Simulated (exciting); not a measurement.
# Rb L₃-edge absorption of RbCl, all-electron BSE, part 2 of 2

How far do the exchange and direct terms reshape the Rb L₃ edge of RbCl?

exciting sodium; X-ray absorption, core-level Bethe-Salpeter equation, exchange and statically screened direct term, Tamm-Dancoff, all-electron LAPW+lo LDA.

So far. Step 6 (Exchange alone): Maxima (height): 5.1 eV (0.38), 9.4 eV (0.49), 15.3 eV (0.29), 17.8 eV (0.28) and 20.2 eV (0.31). The spectrum is that of the independent-particle run within 1 %. Step 7 (Direct term alone): Maxima (height): -0.5 eV (1.00), 6.0 eV (0.35), 13.2 eV (0.21) and 18.8 eV (0.17). The spectrum is that of the singlet run within 1 %.

## 8. Another input

In this try the input is made faulty on purpose, to show what that does.

Contents of input.xml:

```
<input>
  <title>RbCl</title>
  <structure speciespath="." autormt="false" epslat="1.0e-5">
    <crystal>
      <basevect>7.0675757048 0.0000000000 0.0000000000</basevect>
      <basevect>0.0000000000 7.0675757048 0.0000000000</basevect>
      <basevect>0.0000000000 0.0000000000 7.0675757048</basevect>
    </crystal>
    <species speciesfile="Rb.xml" rmt="2.464">
      <atom coord="0.0000000000 0.0000000000 0.0000000000"/>
    </species>
    <species speciesfile="Cl.xml" rmt="2.300">
      <atom coord="0.5000000000 0.5000000000 0.5000000000"/>
    </species>
  </structure>
  <groundstate do="skip" xctype="LDA_PW" ngridk="4 4 4" rgkmax="7" gmaxvr="14" nempty="8" swidth="0.001" maxscl="100" epsengy="1e-5"/>
  <xs xstype="BSE" ngridk="4 4 4" ngridq="4 4 4" vkloff="0.097 0.273 0.493" rgkmax="7" nempty="6" gqmax="3" lmaxapwwf="5" lmaxemat="3" broad="0.02352" tevout="true">
    <energywindow intv="64.105 65.721" points="439"/>
    <screening screentype="full" nempty="48"/>
    <BSE xas="true" xasspecies="1" xasatom="1" xasedge="L3" bsetype="singlet" nstlxas="1 2"/>
    <qpointset>
      <qpoint>0 0 0</qpoint>
    </qpointset>
    <plan>
      <doonly task="writepmatxs"/>
      <doonly task="scrcoulint"/>
    </plan>
  </xs>
</input>
```

Contents of input.xml for the exchange start (cutoff and plan only):

```
  gqmax="2"
  <plan>
    <doonly task="exccoulint"/>
  </plan>
```

Contents of input.xml for the last start (plan only):

```
  <plan>
    <doonly task="bse"/>
  </plan>
```

Run with:

```
$ OMP_NUM_THREADS=1 mpirun -n 2 exciting
$ OMP_NUM_THREADS=1 mpirun -n 2 exciting
$ OMP_NUM_THREADS=2 exciting
```

Numbers of over 12 decimals in the logs are rounded to 6 here.

The log of the run:

```text
| EXCITING SODIUM started for task writepmatxs ( 320)                          =
Info(writepmatxs): Momentum matrix elements finished
| EXCITING SODIUM started for task scrcoulint ( 440)                           =
Info(scrcoulintlauncher): Setting up screened Coulomb interaction matrix W.
Info(scrcoulintlauncher): Using momentum transfer vectors from list :   1 to  1
Info(scrcoulintlauncher): Calculating screened Coulomb interaction matrix W
Info(scrcoulintlauncher): Momentum transfer list index: iqmt=  1
[...]
Info(setup_bse_block): Setting up RR part of hamiltonian
Info(setup_bse_block): Singlet spin state
Info(bse): Diagonalizing RR Hamiltonian (TDA)
Info(bse): Invoking Lapack routine ZHEEVR
       512 eigen solutions found in the interval:
         i1=       1 i2=     512
Info(bse): Writing excition energies and oscillator strengths to text file.
Info(makespectrum_dist): Making spectrum using formula for coupling with time reversed AR basis.
Info(makespectrum_dist): Using formalism for vanishing momentum transfer.
Info(writederived): Writing quantities derived from the macroscopic dielectric function.
Info(bselauncher): Spectrum finished for iqmt=  1
Info(bselauncher): All done for BSE type singlet
```

Run time: 3.1 min. Hardware: 2 MPI ranks of Arm Neoverse V2, shared host.

The input has a fault: far too few conduction bands in the BSE. The spectrum differs from the singlet run by 91 % r.m.s. The highest maximum lies at -0.6 eV (0.13), against -0.5 eV (1.00). The first bright state moves from -1.66 to -0.98 eV. Transitions to the missing bands are absent and can't mix into the lines that are left.

| E (eV) | first run | this run |
| --- | --- | --- |
| -6.0 | 0.03 | 0.00 |
| -5.0 | 0.04 | 0.00 |
| -4.0 | 0.07 | 0.01 |
| -3.0 | 0.15 | 0.01 |
| -2.0 | 0.51 | 0.03 |
| -1.0 | 0.79 | 0.10 |
| 0.0 | 0.68 | 0.10 |
| 1.0 | 0.32 | 0.10 |
| 2.0 | 0.26 | 0.05 |
| 3.0 | 0.23 | 0.02 |
| 4.0 | 0.24 | 0.01 |
| 5.0 | 0.24 | 0.01 |
| 6.0 | 0.35 | 0.00 |
| 7.0 | 0.25 | 0.00 |
| 8.0 | 0.20 | 0.00 |
| 9.0 | 0.16 | 0.00 |
| 10.0 | 0.16 | 0.00 |
| 11.0 | 0.15 | 0.00 |
| 12.0 | 0.18 | 0.00 |
| 13.0 | 0.21 | 0.00 |
| 14.0 | 0.20 | 0.00 |
| 15.0 | 0.18 | 0.00 |
| 16.0 | 0.18 | 0.00 |
| 17.0 | 0.16 | 0.00 |
| 18.0 | 0.15 | 0.00 |
| 19.0 | 0.16 | 0.00 |
| 20.0 | 0.12 | 0.00 |

## 9. From independent particles to the full kernel

| level | curve passes 0.15 (eV) | highest maximum (eV) | its height |
| --- | --- | --- | --- |
| IP | 1.4 | 9.4 | 0.49 |
| RPA | 1.4 | 9.4 | 0.49 |
| direct only | -3.0 | -0.5 | 1.00 |
| singlet | -3.0 | -0.5 | 1.00 |

| E (eV) | IP | RPA | direct only | singlet |
| --- | --- | --- | --- | --- |
| -6.0 | 0.01 | 0.01 | 0.03 | 0.03 |
| -5.0 | 0.01 | 0.01 | 0.04 | 0.04 |
| -4.0 | 0.01 | 0.01 | 0.07 | 0.07 |
| -3.0 | 0.01 | 0.01 | 0.15 | 0.15 |
| -2.0 | 0.02 | 0.02 | 0.51 | 0.51 |
| -1.0 | 0.03 | 0.03 | 0.79 | 0.79 |
| 0.0 | 0.05 | 0.05 | 0.68 | 0.68 |
| 1.0 | 0.11 | 0.11 | 0.32 | 0.32 |
| 2.0 | 0.21 | 0.21 | 0.26 | 0.26 |
| 3.0 | 0.26 | 0.26 | 0.23 | 0.23 |
| 4.0 | 0.33 | 0.33 | 0.24 | 0.24 |
| 5.0 | 0.38 | 0.38 | 0.24 | 0.24 |
| 6.0 | 0.31 | 0.31 | 0.35 | 0.35 |
| 7.0 | 0.24 | 0.24 | 0.25 | 0.25 |
| 8.0 | 0.28 | 0.28 | 0.20 | 0.20 |
| 9.0 | 0.45 | 0.45 | 0.16 | 0.16 |
| 10.0 | 0.40 | 0.40 | 0.16 | 0.16 |
| 11.0 | 0.25 | 0.25 | 0.15 | 0.15 |
| 12.0 | 0.20 | 0.20 | 0.18 | 0.18 |
| 13.0 | 0.22 | 0.22 | 0.21 | 0.21 |
| 14.0 | 0.26 | 0.26 | 0.20 | 0.20 |
| 15.0 | 0.29 | 0.29 | 0.18 | 0.18 |
| 16.0 | 0.26 | 0.26 | 0.18 | 0.18 |
| 17.0 | 0.27 | 0.27 | 0.16 | 0.16 |
| 18.0 | 0.28 | 0.28 | 0.15 | 0.15 |
| 19.0 | 0.25 | 0.25 | 0.16 | 0.16 |
| 20.0 | 0.30 | 0.30 | 0.12 | 0.12 |

## 10. What came out

- absorber and edge: Rb L₃, atom 1
- surroundings: 8 Cl at 3.24 Å (cubic, site symmetry m-3m)
- first bright state: -1.66 eV from the Kohn–Sham onset, on this mesh
- highest maximum: -0.5 eV
- cost of the BSE run: 20 min on 2 MPI ranks of Arm Neoverse V2, shared host; the last task ran on as many threads

**Reading.** Is a core exciton bound? Yes on this mesh: the first bright state (over 5 % of the brightest) lies at -1.66 eV from the Kohn–Sham onset and at -2.23 eV from the lowest bare transition of its own mesh. Exchange alone changes the independent-particle spectrum by 0.1 % r.m.s. Leaving exchange out of the full kernel changes the spectrum by 0.2 % r.m.s. With 64 k points the binding energies are rough, and fine structure above the first lines is partly noise of the mesh. The kernel cutoff is low for a compact core orbital, so the effect of exchange is a lower bound. The zero comes from the unshifted 4×4×4 ground-state mesh; it is exact only where the band minimum lies on that mesh. The conduction states carry no spin here, so the exchange coupling to the spinor core hole is only partly held. This core level is treated alone, with no coupling to its spin–orbit partner. The Kohn–Sham onset, 1756 eV, is no photon energy (tabulated edge of the element: 1804 eV): the scale needs a rigid shift. No quasiparticle correction widens the gap or stretches the bands. Vibrations and energy-dependent lifetimes are left out. The structure is a published determination, not relaxed.

[Banner, clock and machine lines of the logs are left out without a mark of their own.]

[Logs are printed without paths, hosts, clocks, repeated set-up lines and the standing remarks that a program may print on its own settings, such as how far it seeks lower states.]

[Hosts, paths, dates, database ids (printed as entryN), source tags and the programs' standing remarks are cut or masked in the printed files.]
